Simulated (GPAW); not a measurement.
Computed results, one entry a study.

### Dielectric function and optical constants of KBr

It takes space group Fm-3m (No. 225, cubic). The conventional cell has a = 6.600 Å, b = 6.600 Å, c = 6.600 Å, α = 90.00°, β = 90.00°, γ = 90.00°. Nearest to Br lie 6 K at 3.30 Å. K has 6 Br at 3.30 Å nearest. Farther neighbours and most contacts between anions are not listed.

```xyz
2
Lattice="0.0000 3.3000 3.3000 3.3000 0.0000 3.3000 3.3000 3.3000 0.0000" Properties=species:S:1:pos:R:3 pbc="T T T"
Br    3.3000    3.3000    3.3000
K     0.0000    0.0000    0.0000
```

* method: DFT, PBE, plane-wave PAW (GPAW data sets), scalar-relativistic, RPA, optical limit (and 2 further levels or steps)
* program: GPAW 26.7.0
* settings of one run: response mesh 9×9×9, line width 0.1 eV, local field cutoff 60 eV, cutoff 500 eV, RPA kernel
* cost: 3 runs, 92 s in all on 1 thread of Arm Neoverse V1, shared host (the runs of this entry)
* notes: Excitons and phonon-assisted transitions are missing; PBE gaps are as a rule too small, which pulls the onset down and ε∞ up. Distinct maxima of Im ε, read by a parabola through the highest points, lie at 6.92 eV (3.1), 9.52 eV (2.4), 9.98 eV (2.8) and 10.44 eV (2.6).
* electronic dielectric constant ε∞, mean over x, y and z (by symmetry where fewer were run) (RPA): 2.36
* main peak of Im epsilon, first axis: 6.92 eV
* centre of weight of the strongest loss peak in the window, first axis: 12.3 eV

At this level (PBE, RPA) KBr has ε∞ = 2.36 and n = 1.54 at 1550 nm, and Im ε peaks at 6.9 eV. On the mesh the gap is 4.44 eV and the least direct gap 4.44 eV.

**LiBr: optical spectrum from first principles**

Symmetry: Fm-3m, No. 225, cubic system. Conventional cell: a = 5.501 Å, b = 5.501 Å, c = 5.501 Å, α = 90.00°, β = 90.00°, γ = 90.00°. Nearest to Br lie 6 Li at 2.75 Å. Nearest to Li lie 6 Br at 2.75 Å. Farther neighbours and most contacts between anions are not listed.

| Quantity | Value |
| --- | --- |
| method | DFT, PBE, plane-wave PAW (GPAW data sets), scalar-relativistic, RPA, optical limit (and 2 further levels or steps) |
| program | GPAW 26.7.0 |
| settings of one run | response mesh 11×11×11, line width 0.15 eV, local field cutoff 60 eV, cutoff 500 eV, RPA kernel |
| cost | 3 runs, 47 s in all on 1 thread of Arm Neoverse V1, shared host (the runs of this entry) |
| notes | Excitons and phonon-assisted transitions are missing; PBE gaps are as a rule too small, which pulls the onset down and ε∞ up. Distinct maxima of Im ε, read by a parabola through the highest points, lie at 7.04 eV (4.6), 7.81 eV (6.1), 8.90 eV (4.2) and 9.77 eV (3.9). |
| electronic dielectric constant ε∞, mean over x, y and z (by symmetry where fewer were run) (RPA) | 3.12 |
| main peak of Im epsilon, first axis | 7.81 eV |

At this level (PBE, RPA) LiBr has ε∞ = 3.12 and n = 1.77 at 1550 nm, and Im ε peaks at 7.8 eV. On the mesh the gap is 4.93 eV and the least direct gap 4.94 eV.

[Machine, clock and banner lines and Python warnings are left out of the logs.]

[Logs are printed without paths, hosts, clocks, repeated set-up lines and the standing remarks that a program may print on its own settings, such as how far it seeks lower states.]

[Hosts, paths, dates, database ids (printed as entryN), source tags and the programs' standing remarks are cut or masked in the printed files.]
